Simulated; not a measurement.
# Gd2CuO4: which magnetic order is lowest

A self-consistent run ends on one state, which hangs on the start. Several orders of Gd2CuO4 are therefore started and their energies compared.

Method: LDA with U = 6 eV on Cu d and U = 6 eV on Gd f; plane-wave spin-polarised DFT, collinear, default PAW files, self-consistent single point.

## 1. Set-up

The structure is tetragonal, space group I4/mmm (No. 139). The conventional cell has a = 3.890 Å, b = 3.890 Å, c = 11.800 Å, α = 90.00°, β = 90.00°, γ = 90.00°. Nearest to Gd lie 8 O at 2.27 to 2.63 Å. Cu has 4 O at 1.95 Å nearest. O has 4 Gd at 2.27 Å nearest. O has 2 Cu at 1.95 Å and 4 Gd at 2.63 Å nearest. Farther neighbours and most contacts between anions are not listed.

## 2. Order 1, typed as ferro +++

The density is converged from the given moments; the state reached depends on that start.

All moments start parallel, the simplest order.

input.yaml reads:

```yaml
crystal:
  lattice:
    - [-1.945, 1.945, 5.9]
    - [1.945, -1.945, 5.9]
    - [1.945, 1.945, -5.9]
  atoms:
    - { symbol: Gd, position: [0.35, 0.35, 0.0], spin: 7.0 }
    - { symbol: Gd, position: [0.65, 0.65, 0.0], spin: 7.0 }
    - { symbol: Cu, position: [0.0, 0.0, 0.0], spin: 1.0 }
    - { symbol: O, position: [0.75, 0.25, 0.5] }
    - { symbol: O, position: [0.25, 0.75, 0.5] }
    - { symbol: O, position: [0.5, 0.0, 0.5] }
    - { symbol: O, position: [0.0, 0.5, 0.5] }
magnetization:
  spin_polarized: true
kpoints:
  mp_grid: { grid: [10, 10, 10] }
hamiltonian:
  xc: lda
  hubbard:
    sites:
      - { species: Cu, l: d, u_eff: 6.0 }
      - { species: Gd, l: f, u_eff: 6.0 }
    projectors: ortho-atomic
scf:
  occupations: { method: fermi_dirac, width: 0.05 }
checkpoint:
  write: ground.run
  compress: false
  write_wavefunctions: false
  write_every: 100000
```

Started as:

```
> dft run input.yaml --threads 4 --pin off --max-ram 8192MiB --backend cpu --events-out ev --progress --plain --runs-dir out
```

Numbers of over 12 decimals in the logs are rounded to 6 here.

The log of the run:

```text
basis.fft_grid_basis auto: the FFT boxes are laid along the combinations [[1, 0, 1], [0, 1, 1], [0, 0, 1]] of the cell's own vectors, 3.890, 3.890 and 6.510 Å long. The dense box has 27×27×45 points. Along the cell's own vectors, as sized, it would have 45×45×45, 2.78 times as many. Of the 16 symmetry operations that the crystal satisfies within crystal.symmetry.tolerance (time reversal apart; of a slab, those that k [...]
Engine: dft, aarch64-unknown-linux-gnu
Pseudopotentials: kind: paw
Pseudopotential: Gd, paw, valence charge 18, recommended cutoff 420 eV (normal), Gd.paw
Pseudopotential: Cu, paw, valence charge 19, recommended cutoff 420 eV (normal), Cu.paw
Pseudopotential: O, paw, valence charge 6, recommended cutoff 420 eV (normal), O.paw
Functional definition: SPW92
  exchange = slater_x
  correlation = pw_c
Crystal: 7 atoms, lattice volume = 89.279 Å³
Basis set: ecut = 420 eV, 1767 PW (Γ), FFT grids on a1+a3, a2+a3, a3
Bands: 57, of which v1, the nominal top of the filled ones, is band 40 counted from 1 (39 counted from 0)
Symmetry: 16 space group operations
Space group: I4/mmm (ITA 139), of the structure as read, at distance tolerance 4.5e-5 Å
Magnetic group: BNS 139.531 (UNI 1191), of the structure as read, at distance tolerance 4.5e-5 Å
k-points: 102 of 1000
Non-local potential: Gd, projectors of the file, l = 0: 3, l = 1: 2, l = 2: 2, l = 3: 3
Non-local potential: Cu, projectors of the file, l = 0: 3, l = 1: 2, l = 2: 3, l = 3: 1
Non-local potential: O, projectors of the file, l = 0: 2, l = 1: 2, l = 2: 1
PAW form: soft (Blöchl's): semilocal exchange-correlation on the pseudo side does not see the compensation charge
PAW frozen core: Gd, regenerated for the run's functional, and the local potential with it (the file was generated under x = pbe(κ = 0.804, μ = 0.219515), c = pbe(β = 0.066725))
PAW frozen core: Cu, regenerated for the run's functional, and the local potential with it (the file was generated under x = pbe(κ = 0.804, μ = 0.219515), c = pbe(β = 0.066725))
PAW frozen core: O, regenerated for the run's functional, and the local potential with it (the file was generated under x = pbe(κ = 0.804, μ = 0.219515), c = pbe(β = 0.066725))
PAW one-centre angular grid: Gd, 590 points (default); XC on 64 Gauss nodes
PAW one-centre angular grid: Cu, 590 points (default); XC on 64 Gauss nodes
PAW one-centre angular grid: O, 110 points (default); XC on 64 Gauss nodes
Initial density: superposition of atomic densities (chi_scale 0.1, normalization cell, long waves kept (reshape's long-wave potential 0.03 eV rms))
Starting moments: Σ|m| = 15 μB on 3 of 7 sites
Initial wavefunctions: pseudopotential atomic-orbital guess
Functional: x = slater, c = lda
SCF iter   1: F=—  HF=-27039.134580 eV  |F-HF|=—  |Δ(HF+E_count)|=         —  Δρ=6.76e-2 (↑6.76e-2 ↓6.65e-2)  dr2=1.48e1  dr2_m=6.38e-1  M=14.025 μB ∫|m|=14.104 μB  β_m=0.30  ethr=3.10e-3  ⟨swp⟩=5.9  Hψ=37951  notcnv=0  defer=26
Mixer restart at iter 1: flushing history
preconditioner: auto → Kerker (q_TF=auto, 2.673 Å⁻¹)  [metal: Δε(μ)=0.002 eV  Ē_g=12.998 eV  σ=0.050 eV  W_gap=0.01  n_scr=32 (ndim 8)  ℏωp=32.2 eV  f_vac=0.000  D(μ)=3.23/eV (n_scr^D=32)]
spin=Collinear: Kerker preconditioning applied to the charge; magnetization (m = ρ↑ − ρ↓) channel mixes plain (no charge-response kernel on spin).
SCF iter   2: F=—  HF=-27037.517011 eV  |F-HF|=—  |Δ(HF+E_count)|=    1.62e0  Δρ=3.56e-2 (↑3.56e-2 ↓3.24e-2)  dr2=3.25e0  dr2_m=4.53e-1  M=14.095 μB ∫|m|=14.132 μB  β_m=0.40  ethr=3.10e-3  ⟨swp⟩=2.9  Hψ=23867  notcnv=0  defer=722
SCF iter   3: F=—  HF=-27037.674727 eV  |F-HF|=—  |Δ(HF+E_count)|=   1.58e-1  Δρ=2.75e-2 (↑2.44e-2 ↓2.75e-2)  dr2=2.38e0  dr2_m=1.56e-1  M=14.104 μB ∫|m|=14.188 μB  β_m=0.44  ethr=3.10e-3  ⟨swp⟩=2.4  Hψ=18977  notcnv=0  defer=737
SCF iter   4: F=—  HF=-27037.677759 eV  |F-HF|=—  |Δ(HF+E_count)|=   3.03e-3  Δρ=9.29e-3 (↑8.94e-3 ↓9.29e-3)  dr2=6.43e-1  dr2_m=1.16e-2  M=14.075 μB ∫|m|=14.200 μB  β_m=0.48  ethr=3.02e-3  ⟨swp⟩=2.4  Hψ=18830  notcnv=0  defer=733
SCF iter   5: F=—  HF=-27037.583292 eV  |F-HF|=—  |Δ(HF+E_count)|=   9.45e-2  Δρ=6.15e-3 (↑5.91e-3 ↓6.15e-3)  dr2=2.48e-1  dr2_m=6.36e-3  M=14.054 μB ∫|m|=14.208 μB  β_m=0.74  ethr=8.13e-4  ⟨swp⟩=2.9  Hψ=18742  notcnv=0  defer=1016
SCF iter   6: F=—  HF=-27037.556540 eV  |F-HF|=—  |Δ(HF+E_count)|=   2.68e-2  Δρ=3.60e-3 (↑2.90e-3 ↓3.60e-3)  dr2=1.09e-1  dr2_m=1.27e-3  M=14.033 μB ∫|m|=14.208 μB  β_m=0.74  ethr=3.14e-4  ⟨swp⟩=2.7  Hψ=14505  notcnv=0  defer=1018
SCF iter   7: F=—  HF=-27037.516764 eV  |F-HF|=—  |Δ(HF+E_count)|=   3.98e-2  Δρ=1.52e-3 (↑1.52e-3 ↓1.08e-3)  dr2=9.72e-3  dr2_m=3.06e-4  M=14.000 μB ∫|m|=14.209 μB  β_m=0.87  ethr=1.38e-4  ⟨swp⟩=3.1  Hψ=21640  notcnv=0  defer=1005
SCF iter   8: F=—  HF=-27037.517536 eV  |F-HF|=—  |Δ(HF+E_count)|=   7.72e-4  Δρ=1.63e-3 (↑1.63e-3 ↓1.34e-3)  dr2=9.29e-3  dr2_m=1.06e-4  M=13.998 μB ∫|m|=14.206 μB  β_m=0.94  ethr=1.23e-5  ⟨swp⟩=2.1  Hψ=18822  notcnv=0  defer=1005
SCF iter   9: F=—  HF=-27037.516101 eV  |F-HF|=—  |Δ(HF+E_count)|=   1.43e-3  Δρ=7.79e-4 (↑7.79e-4 ↓6.18e-4)  dr2=1.46e-3  dr2_m=3.53e-5  M=13.982 μB ∫|m|=14.203 μB  β_m=0.79  ethr=1.18e-5  ⟨swp⟩=2.0  Hψ=15301  notcnv=0  defer=1005
SCF iter  10: F=—  HF=-27037.516026 eV  |F-HF|=—  |Δ(HF+E_count)|=   7.55e-5  Δρ=4.54e-4 (↑4.38e-4 ↓4.54e-4)  dr2=5.45e-4  dr2_m=1.36e-5  M=13.982 μB ∫|m|=14.203 μB  β_m=0.66  ethr=1.84e-6  ⟨swp⟩=2.2  Hψ=20227  notcnv=0  defer=1005
SCF iter  11: F=—  HF=-27037.515896 eV  |F-HF|=—  |Δ(HF+E_count)|=   1.29e-4  Δρ=1.72e-4 (↑1.61e-4 ↓1.72e-4)  dr2=1.16e-4  dr2_m=5.70e-7  M=13.981 μB ∫|m|=14.203 μB  β_m=0.83  ethr=6.90e-7  ⟨swp⟩=2.0  Hψ=18173  notcnv=0  defer=1005
SCF iter  12: F=—  HF=-27037.515895 eV  |F-HF|=—  |Δ(HF+E_count)|=   1.80e-6  Δρ=9.71e-5 (↑9.71e-5 ↓9.32e-5)  dr2=2.84e-5  dr2_m=1.86e-7  M=13.980 μB ∫|m|=14.204 μB  β_m=0.75  ethr=1.47e-7  ⟨swp⟩=2.1  Hψ=16939  notcnv=0  defer=1005
SCF iter  13: F=—  HF=-27037.515890 eV  |F-HF|=—  |Δ(HF+E_count)|=   4.44e-6  Δρ=3.07e-5 (↑2.91e-5 ↓3.07e-5)  dr2=6.27e-6  dr2_m=5.88e-8  M=13.980 μB ∫|m|=14.204 μB  β_m=0.84  ethr=3.59e-8  ⟨swp⟩=2.0  Hψ=17326  notcnv=0  defer=1005
SCF iter  14: F=—  HF=-27037.515890 eV  |F-HF|=—  |Δ(HF+E_count)|=   2.38e-7  Δρ=5.06e-5 (↑5.06e-5 ↓4.90e-5)  dr2=6.07e-6  dr2_m=1.83e-8  M=13.980 μB ∫|m|=14.204 μB  β_m=0.69  ethr=7.94e-9  ⟨swp⟩=2.0  Hψ=19411  notcnv=0  defer=1005
SCF iter  15: F=—  HF=-27037.515889 eV  |F-HF|=—  |Δ(HF+E_count)|=   1.28e-6  Δρ=9.59e-6 (↑9.59e-6 ↓6.75e-6)  dr2=3.14e-7  dr2_m=1.10e-8  M=13.980 μB ∫|m|=14.204 μB  β_m=0.70  ethr=7.69e-9  ⟨swp⟩=2.0  Hψ=19058  notcnv=0  defer=1005
SCF iter  16: F=-27037.515889 eV  HF=-27037.515889 eV  |F-HF|=1.61e-8  |Δ(HF+E_count)|=   8.13e-8  Δρ=4.21e-6 (↑4.21e-6 ↓2.22e-6)  dr2=3.02e-8  dr2_m=2.57e-9  M=13.980 μB ∫|m|=14.204 μB  ethr=1.27e-10  ⟨swp⟩=2.0  Hψ=34488  notcnv=0
SCF 1 converged in 16 iterations: F = -27037.515889 eV  dr2 = 3.02e-8
  greatest PAW one-centre occupation: 1.000 electrons in one spin orbital (limit 2), on the Cu atom at site 2 (counted from 0), in its partial waves of l = 0
SCF converged after 16 iterations
Magnetization: 13.9800 μB (46.4900 up, 32.5100 down)
Absolute magnetization: 14.2045 μB (∫|ρ↑−ρ↓|, with the PAW one-centre terms)
Spin contamination: 0.0414 ħ² per cell (⟨S²⟩ above its minimum at these occupations)
Per-site moments (μB) at R_I (Å): [(6.837574, 0.938419), (6.837574, 0.938419), (-0.000748854, 0.802313), (-0.034123, 0.938419), (-0.034123, 0.938419), (-0.017210, 0.802313), (-0.017210, 0.802313)]
Free energy (F): -27037.515889 eV
Harris-Foulkes:  -27037.515889 eV  (|F-HF|=1.61e-8)
Internal energy: -27037.508656 eV  (E = F + TS)
E sigma→0 (E₀):  -27037.512272 eV
Entropy (-TS):   -0.007233 eV (-1.033 meV/atom)
Fermi energy:    11.718725 eV
--- Per-component energies (eV) ---
  E_band       = -386.089732
  E_kinetic    = 1808.130610
  E_local      = -9702.180840  (includes V_loc(G=0)·N_el)
  E_nonlocal   = 1185.207547
  E_hartree    = 4104.182629
  E_xc         = -845.730727
  E_vxc        = -998.505617  (∫ρ·V_xc dr)
  E_hubbard    = 1.585112  (on-site DFT+U / exact-exchange correction)
  E_vhub       = -67.837611  (the Hubbard potential's part of the band-sum identity)
  E_paw        = -14673.715204  (= ΣΔE_a)
  E_vpaw       = -819.277357  (= ΣTr[D̂ρ^β])
  E_aug_tail   = 0.010245  (compensation charges beyond the density's cutoff)
  E_ewald      = -8918.393441
  E_core_change = 3.395412  (= ΣΔE_core)
  E_smearing   = -0.007233  (= −TS)
  E_closure    = -0.000000  (closes the sum)
  Σ components = -27037.515889   (vs F -27037.515889, Δ=0.00e0)
Occupation matrices written to <dir>
```

Elapsed: 47 s, on 4 threads of Arm Neoverse N1, shared host; peak memory 1.1 GiB; 3 min of CPU time.

Reading the cycles: dr2 is the Hartree energy of the density residual (eV), the measure of convergence; HF is the Harris–Foulkes estimate of the energy, which meets the free energy F at convergence.

Site moment by atom:

| atom | site moment (μB) |
| --- | --- |
| Gd1 | 6.84 |
| Gd2 | 6.84 |
| Cu3 | 0.00 |
| O4 | -0.03 |
| O5 | -0.03 |
| O6 | -0.02 |
| O7 | -0.02 |

The run ends ferromagnetic, with moments up to 6.84 μB; some typed moments fell under 0.15 μB.

## 3. Start 2: ferri ++−

Opposed moments come next; the k mesh has the same density, so that energies compare.

To compare like with like, the orbital state of the lowest run so far is carried over.

input.yaml reads:

```yaml
crystal:
  lattice:
    - [-1.945, 1.945, 5.9]
    - [1.945, -1.945, 5.9]
    - [1.945, 1.945, -5.9]
  atoms:
    - { symbol: Gd, position: [0.35, 0.35, 0.0], spin: 7.0 }
    - { symbol: Gd, position: [0.65, 0.65, 0.0], spin: 7.0 }
    - { symbol: Cu, position: [0.0, 0.0, 0.0], spin: -1.0 }
    - { symbol: O, position: [0.75, 0.25, 0.5] }
    - { symbol: O, position: [0.25, 0.75, 0.5] }
    - { symbol: O, position: [0.5, 0.0, 0.5] }
    - { symbol: O, position: [0.0, 0.5, 0.5] }
magnetization:
  spin_polarized: true
kpoints:
  mp_grid: { grid: [10, 10, 10] }
hamiltonian:
  xc: lda
  hubbard:
    occupation_matrices:
      a0_more:
        matrix:
          - [0.998, 0.0, 0.0, 0.0, 0.0, 0.0, 0.0]
          - [0.0, 0.998, 0.0, 0.0, 0.0, 0.0, 0.0]
          - [0.0, 0.0, 0.998, 0.0, 0.0, 0.0, 0.0]
          - [0.0, 0.0, 0.0, 0.998, 0.0, 0.0, 0.0]
          - [0.0, 0.0, 0.0, 0.0, 0.998, 0.0, 0.0]
          - [0.0, 0.0, 0.0, 0.0, 0.0, 0.998, 0.0]
          - [0.0, 0.0, 0.0, 0.0, 0.0, 0.0, 0.998]
      a0_less:
        matrix:
          - [0.0067, 0.0, 0.0, 0.0, 0.0, 0.0, 0.0]
          - [0.0, 0.0071, 0.0, 0.0, 0.0, 0.0002, 0.0]
          - [0.0, 0.0, 0.0071, 0.0, 0.0, 0.0, -0.0002]
          - [0.0, 0.0, 0.0, 0.0234, 0.0, 0.0, 0.0]
          - [0.0, 0.0, 0.0, 0.0, 0.0054, 0.0, 0.0]
          - [0.0, 0.0002, 0.0, 0.0, 0.0, 0.009, 0.0]
          - [0.0, 0.0, -0.0002, 0.0, 0.0, 0.0, 0.009]
      a1_more:
        matrix:
          - [0.998, 0.0, 0.0, 0.0, 0.0, 0.0, 0.0]
          - [0.0, 0.998, 0.0, 0.0, 0.0, 0.0, 0.0]
          - [0.0, 0.0, 0.998, 0.0, 0.0, 0.0, 0.0]
          - [0.0, 0.0, 0.0, 0.998, 0.0, 0.0, 0.0]
          - [0.0, 0.0, 0.0, 0.0, 0.998, 0.0, 0.0]
          - [0.0, 0.0, 0.0, 0.0, 0.0, 0.998, 0.0]
          - [0.0, 0.0, 0.0, 0.0, 0.0, 0.0, 0.998]
      a1_less:
        matrix:
          - [0.0067, 0.0, 0.0, 0.0, 0.0, 0.0, 0.0]
          - [0.0, 0.0071, 0.0, 0.0, 0.0, 0.0002, 0.0]
          - [0.0, 0.0, 0.0071, 0.0, 0.0, 0.0, -0.0002]
          - [0.0, 0.0, 0.0, 0.0234, 0.0, 0.0, 0.0]
          - [0.0, 0.0, 0.0, 0.0, 0.0054, 0.0, 0.0]
          - [0.0, 0.0002, 0.0, 0.0, 0.0, 0.009, 0.0]
          - [0.0, 0.0, -0.0002, 0.0, 0.0, 0.0, 0.009]
      a2_more:
        matrix:
          - [0.9739, 0.0, 0.0, 0.0, 0.0]
          - [0.0, 0.9955, 0.0, 0.0, 0.0]
          - [0.0, 0.0, 0.9955, 0.0, 0.0]
          - [0.0, 0.0, 0.0, 0.8132, 0.0]
          - [0.0, 0.0, 0.0, 0.0, 0.9967]
      a2_less:
        matrix:
          - [0.9739, 0.0, 0.0, 0.0, 0.0]
          - [0.0, 0.9955, 0.0, 0.0, 0.0]
          - [0.0, 0.0, 0.9955, 0.0, 0.0]
          - [0.0, 0.0, 0.0, 0.8129, 0.0]
          - [0.0, 0.0, 0.0, 0.0, 0.9967]
    sites:
      - { site: 0, l: f, u_eff: 6.0, starting_ns: [{ spin: up, occupation_matrix: a0_more }, { spin: down, occupation_matrix: a0_less }] }
      - { site: 1, l: f, u_eff: 6.0, starting_ns: [{ spin: up, occupation_matrix: a1_more }, { spin: down, occupation_matrix: a1_less }] }
      - { site: 2, l: d, u_eff: 6.0, starting_ns: [{ spin: up, occupation_matrix: a2_less }, { spin: down, occupation_matrix: a2_more }] }
    projectors: ortho-atomic
scf:
  occupations: { method: fermi_dirac, width: 0.05 }
  lower_state_search: "off"
checkpoint:
  write: ground.run
  compress: false
  write_wavefunctions: false
  write_every: 100000
```

The log of the run:

```text
[...]
Crystal: 7 atoms, lattice volume = 89.279 Å³
Basis set: ecut = 420 eV, 1767 PW (Γ), FFT grids on a1+a3, a2+a3, a3
Bands: 57, of which v1, the nominal top of the filled ones, is band 40 counted from 1 (39 counted from 0)
Symmetry: 16 space group operations
[...]
k-points: 102 of 1000
[...]
Starting moments: Σ|m| = 15 μB on 3 of 7 sites
[...]
SCF iter   1: F=—  HF=-27039.521757 eV  |F-HF|=—  |Δ(HF+E_count)|=         —  Δρ=9.23e-2 (↑5.91e-2 ↓9.23e-2)  dr2=1.40e1  dr2_m=1.86e0  M=13.609 μB ∫|m|=14.197 μB  β_m=0.30  ethr=3.10e-3  ⟨swp⟩=5.8  Hψ=37402  notcnv=0  defer=213
[...]
SCF iter   8: F=—  HF=-27037.500046 eV  |F-HF|=—  |Δ(HF+E_count)|=   3.85e-3  Δρ=9.29e-3 (↑7.64e-3 ↓9.29e-3)  dr2=9.53e-3  dr2_m=5.50e-2  M=13.923 μB ∫|m|=14.256 μB  β_m=0.30  ethr=2.35e-5  ⟨swp⟩=2.1  Hψ=18462  notcnv=0  defer=1075
[...]
spin-set hold released at iteration 8 (site moments contracting): the magnetisation degrees of freedom join the quasi-Newton model from the next iteration; the mixer history was flushed
SCF iter   9: F=—  HF=-27037.507313 eV  |F-HF|=—  |Δ(HF+E_count)|=   7.27e-3  Δρ=6.90e-3 (↑5.59e-3 ↓6.90e-3)  dr2=6.72e-3  dr2_m=2.99e-2  M=13.928 μB ∫|m|=14.253 μB  β_m=0.65  ethr=1.21e-5  ⟨swp⟩=1.8  Hψ=11973  notcnv=0  defer=1074
[...]
SCF iter  19: F=-27037.515889 eV  HF=-27037.515889 eV  |F-HF|=1.01e-7  |Δ(HF+E_count)|=   4.91e-8  Δρ=4.87e-6 (↑4.87e-6 ↓3.48e-6)  dr2=6.62e-8  dr2_m=1.44e-9  M=13.980 μB ∫|m|=14.204 μB  ethr=1.27e-10  ⟨swp⟩=3.0  Hψ=27165  notcnv=0
SCF 1 converged in 19 iterations: F = -27037.515889 eV  dr2 = 6.62e-8
[...]
SCF converged after 19 iterations
Magnetization: 13.9800 μB (46.4900 up, 32.5100 down)
Absolute magnetization: 14.2045 μB (∫|ρ↑−ρ↓|, with the PAW one-centre terms)
[...]
Per-site moments (μB) at R_I (Å): [(6.837581, 0.938419), (6.837581, 0.938419), (-0.000706214, 0.802313), (-0.034128, 0.938419), (-0.034128, 0.938419), (-0.017209, 0.802313), (-0.017209, 0.802313)]
Free energy (F): -27037.515889 eV
[...]
Internal energy: -27037.508654 eV  (E = F + TS)
E sigma→0 (E₀):  -27037.512271 eV
Entropy (-TS):   -0.007235 eV (-1.034 meV/atom)
Fermi energy:    11.718570 eV
[...]
--- Specified on-site occupations, and those of the state reported ---
  electrons in the specified blocks: 23.6567 specified, 23.6693 found
  site 0 (l=f) ↑: largest change of an orbital's occupation 0.0012; electrons 6.9860 specified, 6.9922 found; spectral distance 0.0024
[...]
site 0 (l=f) ↓: largest change of an orbital's occupation 0.0000; electrons 0.0677 specified, 0.0677 found; spectral distance 0.0001
[...]
site 2 (l=d) ↑: largest change of an orbital's occupation 0.0000; electrons 4.7745 specified, 4.7745 found; spectral distance 0.0001
  site 2 (l=d) ↓: largest change of an orbital's occupation 0.0000; electrons 4.7748 specified, 4.7749 found; spectral distance 0.0001
Occupation matrices written to <dir>
```

The job ended after 45 s (4 threads; peak memory 1.1 GiB; 2.9 min of CPU time).

Site moment by atom:

| atom | site moment (μB) |
| --- | --- |
| Gd1 | 6.84 |
| Gd2 | 6.84 |
| Cu3 | 0.00 |
| O4 | -0.03 |
| O5 | -0.03 |
| O6 | -0.02 |
| O7 | -0.02 |

The run ends ferromagnetic, with moments up to 6.84 μB; some typed moments fell under 0.15 μB.

[end of part 1 of 3]

[Logs and program files are shortened in this print: banners, set-up blocks, solver, clock and traceback lines can be left out without a mark of their own.]

[Logs are printed without paths, hosts, clocks, repeated set-up lines and the standing remarks that a program may print on its own settings, such as how far it seeks lower states.]

[Hosts, paths, dates, database ids (printed as entryN), source tags and the programs' standing remarks are cut or masked in the printed files.]

[Where a cell is said to come from a database of computed structures, the database is the Materials Project.]
